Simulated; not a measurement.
# H_O (+1) in a 96-atom cell of HfO2 (P2_1/c), part 2 of 2

Aim: the structure, spin and electronic states of H_O in HfO2 (P2_1/c) with charge +1. The model is a cell of 96 host atoms with 1 O taken out and 1 H put in.

Plane-wave PAW DFT, r2SCAN; relaxation and single points of a defect supercell at fixed charge in a uniform background.

So far: Starting point; Relaxing the atoms, r2SCAN.

**3. Single point on the relaxed structure**

Level of this step: plane-wave PAW DFT, r2SCAN; single point of a charged defect supercell on the structure relaxed with r2SCAN; PAW set soft_1.

Defect states can disperse in a cell of this size, so the energy is taken again at a 2×2×2 shifted mesh, on the relaxed structure. This run also reports how far each state near the gap is spread.

The sampling is now a 2×2×2 shifted mesh.

qp1.point/input.yaml

```yaml
crystal:
  checkpoint: "../qp1.relax.run"
  host: checkpoint
total_charge: 1
basis:
  ecutwfc: 500
  xc_grid: 2
hamiltonian:
  xc: r2scan
  pseudopotentials: { kind: paw, paw: { folder: soft_1 } }
kpoints:
  mp_grid: { grid: [2, 2, 2], shift: [0.5, 0.5, 0.5] }
scf:
  occupations: { method: fermi_dirac, width: 0.01 }
  max_iter: 100
output:
  forces: true
  eigenvalues: true
  charged_corrections:
    epsilon: [[5.04, 0.0, 0.14], [0.0, 5.07, 0.0], [0.14, 0.0, 4.75]]
    static_epsilon: [[20.65, 0.0, 1.35], [0.0, 18.84, 0.0], [1.35, 0.0, 15.26]]
    defect_position: [0.534971, 0.583262, 0.422132]
  eigenstates: { localisation: true }
  populations: true
  band_densities: [{ bands: [v1, v1] }, { bands: [c1, c1] }]
  write_density: true
  write_potential: true
  volumetric_format: npy
  elf: true
checkpoint:
  read: "../qp1.relax.run"
  write: "../qp1.point.run"
  compress: false
  write_wavefunctions: false
  write_every: 100000
```

Launch:

```console
$ dft run input.yaml --threads 5 --pin off --max-ram 37683MiB --backend cuda --events-out ev --progress --plain --runs-dir out
```

Numbers of over 12 decimals in the logs are rounded to 6 here.

The log of the run:

```text
[...]
crystal.checkpoint: the structure is that of <dir>, a `relax` run, at its step 8: its result, under r2scan at a charge of 1 e; 96 atoms read, 0 with a starting moment; crystal.structure_sha256 for this input is
[...]
GPU FFT provider: cuFFT
GPU libraries: cuBLAS 13.8.2, cuFFT 12.4.0, cuSOLVER 12.3.4
Crystal: 96 atoms, lattice volume = 1107.655 Å³
Basis set: ecut = 500 eV, 28081 PW (Γ), exchange–correlation on 150×160×160 points (8 copies of the dense FFT grid, shifted against one another)
Bands: 726, of which v1, the nominal top of the filled ones, is band 605 counted from 1 (604 counted from 0)
Symmetry: 1 space group operations
[...]
k-points: 4 of 8 (time reversal used)
[...]
Stability of the state it starts from, as read at its close in the unpolarized treatment: not read negative (Ritz values of 1 − χ₀K, real part plus size of imaginary part, from 1.1 to 1.6, by its mixing steps under no symmetry)
[...]
GPU buffer pool allocated for 480000 grid points (all kernels)
[...]
SCF iter   4: F=-539529.753558 eV  HF=-539529.753558 eV  |F-HF|=1.64e-8  |Δ(HF+E_count)|=   5.94e-9  Δρ=1.87e-6  dr2=2.87e-8  dr2_τ=2.29e-9  ethr=8.26e-12  ⟨swp⟩=11.0  Hψ=30984  notcnv=0
SCF 1 converged in 4 iterations: F = -539529.753558 eV  dr2 = 2.87e-8
[...]
SCF converged after 4 iterations
Free energy (F): -539529.753558 eV
[...]
Internal energy: -539529.753558 eV  (E = F + TS)
E sigma→0 (E₀):  -539529.753558 eV
Fermi energy:    14.836250 eV
[...]
--- Forces (eV/Å), atoms counted from 1 ---
  atom   1  Hf     0.01115842    -0.00442901     0.00346176
  atom   2  Hf     0.00461422     0.00518282     0.00085244
  [... 8 atoms left out ...]
  atom  11  O      0.00181607    -0.00474688    -0.00167089
  [... 10 atoms left out ...]
  atom  22  O     -0.00665670    -0.00293841     0.00320578
  [... 12 atoms left out ...]
  atom  35  O     -0.00664299     0.00040395    -0.00204989
  [... 37 atoms left out ...]
  atom  73  Hf     0.00464334     0.00986165     0.00357671
  [... 7 atoms left out ...]
  atom  81  O      0.00292992     0.00061485    -0.00915020
  [... 2 atoms left out ...]
  atom  84  H     -0.00593011    -0.00629283     0.00018427
  [... 3 atoms left out ...]
  atom  88  Hf    -0.00556436     0.01332987     0.00055545
  [... 2 atoms left out ...]
  atom  91  O      0.00495914    -0.00225437     0.00082434
  [... 1 atom left out ...]
  atom  93  O      0.00400952     0.00020505    -0.00363919
  [... 3 atoms left out ...]
  max |Σ_I F_I| component: 1.05e-3 eV/Å
[...]
F Makov-Payne    = n/a  (the rows are of the electrons' constant alone; dft place-levels tells what screens the charge)
[...]
--- Band table (eV) ---
[...]
[... further k-points left out ...]
--- Löwdin populations: 96 sites ---
  site symbol       q [e]
     0     Hf     24.4888
     1     Hf     24.5385
  [... 8 atoms left out ...]
    10      O      6.6778
  [... 10 atoms left out ...]
    21      O      6.6748
  [... 12 atoms left out ...]
    34      O      6.6820
  [... 37 atoms left out ...]
    72     Hf     24.5123
  [... 7 atoms left out ...]
    80      O      6.6807
  [... 2 atoms left out ...]
    83      H      1.3143
  [... 3 atoms left out ...]
    87     Hf     24.5369
  [... 2 atoms left out ...]
    90      O      6.7202
  [... 1 atom left out ...]
    92      O      6.6828
  [... 3 atoms left out ...]
  spilling = 0.002666 (of n_electrons = 1210.000000)
--- Band densities, each state counted as filled ---
  window                                       electrons  max residual (eV)  cut levels
  bands: [v1, v1]                               2.000000             1.9e-9           0
  bands: [c1, c1]                               2.000000             9.2e-5           0
```

Elapsed: 19 s, on 1 × NVIDIA H100 80GB HBM3 with 5 threads of AMD EPYC 7R13 (Zen 3), shared host; peak memory 4 GiB; 60 s of CPU time.

Reading the cycles: dr2 is the Hartree energy of the density residual (eV), the measure of convergence; HF is the Harris–Foulkes estimate of the energy, which meets the free energy F at convergence.

Under r2SCAN at a 2×2×2 shifted mesh the largest force component on this structure is 0.01 eV/Å.

From eigenstates.tsv, first k-point; energies on the run's zero. The participation number counts the atoms that a state is spread over, of 96; bands count from 0.

```tsv
spin	band	energy (eV)	occupation	participation	largest share on	share
both	599	12.088	2.00	43.7	O57	0.06
both	600	12.120	2.00	35.3	H84	0.09
both	601	12.164	2.00	57.1	O46	0.04
both	602	12.199	2.00	35.3	O83	0.04
both	603	12.370	2.00	19.4	O47	0.09
both	604	12.438	2.00	20.8	O94	0.06
both	605	17.270	0.00	41.4	Hf73	0.08
both	606	17.354	0.00	58.4	Hf73	0.05
both	607	17.411	0.00	45.5	Hf73	0.07
both	608	17.508	0.00	52.3	Hf2	0.06
both	609	17.639	0.00	52.7	Hf88	0.05
```

Under r2SCAN at the first k-point of a 2×2×2 shifted mesh, the highest filled state is spread over 21 of 96 atoms, and the lowest empty one, 4.83 eV above it, is spread over 41 of 96 atoms.

Valence electrons by atom (Löwdin), nearest atoms first, with the excess over far atoms of the same element, which can also hold differences between inequivalent host sites (the log counts sites from 0):

```tsv
atom	distance from the centre (Å)	electrons	excess
H84	0.06	1.314	-
Hf73	2.13	24.512	0.030
Hf2	2.14	24.538	0.056
Hf88	2.20	24.537	0.055
O91	2.41	6.720	0.026
O22	2.51	6.675	-0.019
O81	2.67	6.681	-0.014
O93	2.74	6.683	-0.012
```

Smooth density of the highest filled band in the ab plane at fractional z = 0.422, through the centre, with atoms of Hf and O and H within 0.45 Å of it.

Ten steps, logarithmic in the rise over the least value, from '0' (0.00 Å⁻³) to '9' (0.11 Å⁻³), each cell a mean:
```
12210000000000000000000011000
00000000000000000000000000000
00000011000000000000000000000
10000011000000000000000000122
21000000000000000000000001233
10000000000000000000000000122
01000000000000000000000000000
44200000000000000000000000012
87400000000000000000000000135
99631000000000000000000000136
79852000000000000000000000012
56642000000000000000000001001
12210000000000000000000011000
00000000000000000000000000000
00000010000000000000000000000
10000010000000000000000000122
21000000000000000000000001233
10000000000000000000000000122
00000000000000000000000000000
44200000000000000000000000012
87400000000000110000000000025
99631000000000132000000000135
69852000000000022100000000012
46642000000000000000000001001
```
Columns run along a (10.2 Å), rows up along b (10.4 Å). Atoms in or near the plane, at fractional coordinates: Hf at (0.35, 0.48), O at (0.04, 0.08), Hf at (0.36, 0.98), O at (0.03, 0.58), Hf at (0.86, 0.48), O at (0.53, 0.08), Hf at (0.86, 0.98), H at (0.53, 0.58).

Smooth density of the lowest empty band in the ab plane at fractional z = 0.422, through the centre, with atoms of Hf and O and H within 0.45 Å of it.

Ten steps, logarithmic in the rise over the least value, from '_' (0.00 × 1e-2 Å⁻³) to '@' (3.01 × 1e-2 Å⁻³), each cell a mean:
```
==::..____..--++##%%##**##**==--..______..--++####++**##**
--::________..::--++####++++==::..________..::==****++++++
....__........::==**%%##++::....__..::--::..--++####++::..
____..--==--::..==******==..______::++++==::--++****++::__
..::--====--::--==++++==--__..--====++++==--==++**++==::__
::==****++::========--::....==**%%%%%%++==++****++++--..__
--++####**----====--::..::--++##@@@@@@**====++++====--..__
::==++++++++--::::..::--====++**####++**++--::--====--..__
..::::--++++==::__--++****++++++==::++##**==..::======--::
==----::====--::..++%%%%##**==::::==******==::::++****==--
==--::::--======--**@@@@%%==..::==++****++++==--++%%##==::
==::____::==++##%%##%%%%**======++++++++++**####********++
==::____..::==##@@@@####%%##**++==========++##%%##**##%%##
--::________::--++####**##**++----::......::----**##****++
..______....__::++%%@@##==::::..____..::::__::++####++--::
____..::----::::++####**==..______::==++--..--++****==::__
..::--==++--::--==++**++--____..::--++++::::==++++==--..__
--==++**++::--========--::__::==++++==----++++====--::____
--++**##++::----------::..__::==****++----====----::..____
::==++==++++::....::::::..__..--====++**==::....::::::..__
..::..--++++==..__::--==--::__....::++**++--..__--====--..
::--..::====--::__::****++==::--::::======--::..==****==::
::--::..::----====--##%%##==..::::..::------==--++%%##++..
----..__..::==**##%%**##**==--::..____..::==**##******====
```
Columns run along a (10.2 Å), rows up along b (10.4 Å). Atoms in or near the plane, at fractional coordinates: Hf at (0.35, 0.48), O at (0.04, 0.08), Hf at (0.36, 0.98), O at (0.03, 0.58), Hf at (0.86, 0.48), O at (0.53, 0.08), Hf at (0.86, 0.98), H at (0.53, 0.58).

Valence density in the ab plane at fractional z = 0.422, through the centre, with atoms of Hf and O and H within 0.45 Å of it. It is the smooth field of the valence electrons, not physical close to the nuclei.

Ten steps, logarithmic in the rise over the least value, from '0' (0 e/Å³) to '9' (29 e/Å³), each cell a mean:
```
10000001379962100000011489841
00000122246641000001222356521
00001232112211100002332112111
10001232100011110012332100011
10012221000001110112211000001
00134320000000000234310000000
00245421000000000244310000000
12223221100000000122221100000
44321112110000111111122100012
66531011111001232100111110114
56420001123311232100001234323
33210001368741111000001478732
00000001479851000000011489841
00000122357631000001222367521
00001232222211100012332122211
10001232100001110012332100011
10012221000000100112211000001
00134320000000000234210000000
00235421000000001245310000000
12223221100000112233211100000
44321112110001344311112100012
66531011111112566410011111113
56520001124322465310001234323
33210000268852232100001478742
```
Columns run along a (10.2 Å), rows up along b (10.4 Å). Atoms in or near the plane, at fractional coordinates: Hf at (0.35, 0.48), O at (0.04, 0.08), Hf at (0.36, 0.98), O at (0.03, 0.58), Hf at (0.86, 0.48), O at (0.53, 0.08), Hf at (0.86, 0.98), H at (0.53, 0.58).

From the caveats of place-levels on the r2SCAN run of this state at a 2×2×2 shifted mesh, each cut to its opening words:

- charge +1: it parts from the run at its places by a charge that spreads by about 3.9 Å along one vector (1.8 Å or more is wide), by its potential at epsilon [[5.04, 0, [...]

**4. Results**

```
charge                                                                 : +1
total moment                                                           : none, the run has no spin polarisation
energy gained in the first finished relaxation of this state as set up : 2.44 eV, from the randomly displaced start
largest displacement from the ideal sites                              : 0.13 Å
neighbours of H84                                                      : Hf 2.10, Hf 2.17, Hf 2.19, O 2.44, O 2.48, O 2.70, O 2.71, O 2.75, O 2.76 Å
move of H84 off its site                                               : 0.06 Å
highest filled state at the first k-point                              : spread over 21 of 96 atoms
lowest empty state at the first k-point                                : 4.83 eV above it, spread over 41 of 96 atoms
```

**Reading.** At charge +1 the cell relaxes by 2.44 eV from its start (a figure that depends in part on that start) in its first finished relaxation; after the last one (r2SCAN) atoms stand up to 0.13 Å from the ideal sites; at the first k-point the highest filled state is spread over 21 of 96 atoms and the lowest empty one lies 4.83 eV above it. place-levels (r2SCAN) holds charge +1 at 0 μB, and puts (+2/+1) at -0.04 eV (with band filling) and (+1/0) at 4.45 eV above the valence top, with a gap of 4.60 eV. The energy fell by 2.439 eV from the randomly displaced start; against the sites as typed, O91 ends farthest off, by 0.13 Å, once the mean shift is taken out. Against a neutral run at the same places, place-levels reads the difference in charge as wide (3.94 Å where it is widest against the cell, wide from 1.79 Å); the carrier so read can be that of either run. Limits: r2SCAN makes the gap too small and tends to spread out bound carriers; spin–orbit coupling, which can matter with heavy atoms, is left out.

[Logs are printed without paths, hosts, clocks, repeated set-up lines and the standing remarks that a program may print on its own settings, such as how far it seeks lower states.]

[Hosts, paths, dates, database ids (printed as entryN), source tags and the programs' standing remarks are cut or masked in the printed files.]

[A defect's name tells the site on which it was built; relaxed atoms can leave that site.]

[For some hosts the program warned that the k-mesh of the response run may be too coarse for force constants and the static dielectric constant; such warnings are not shown here.]
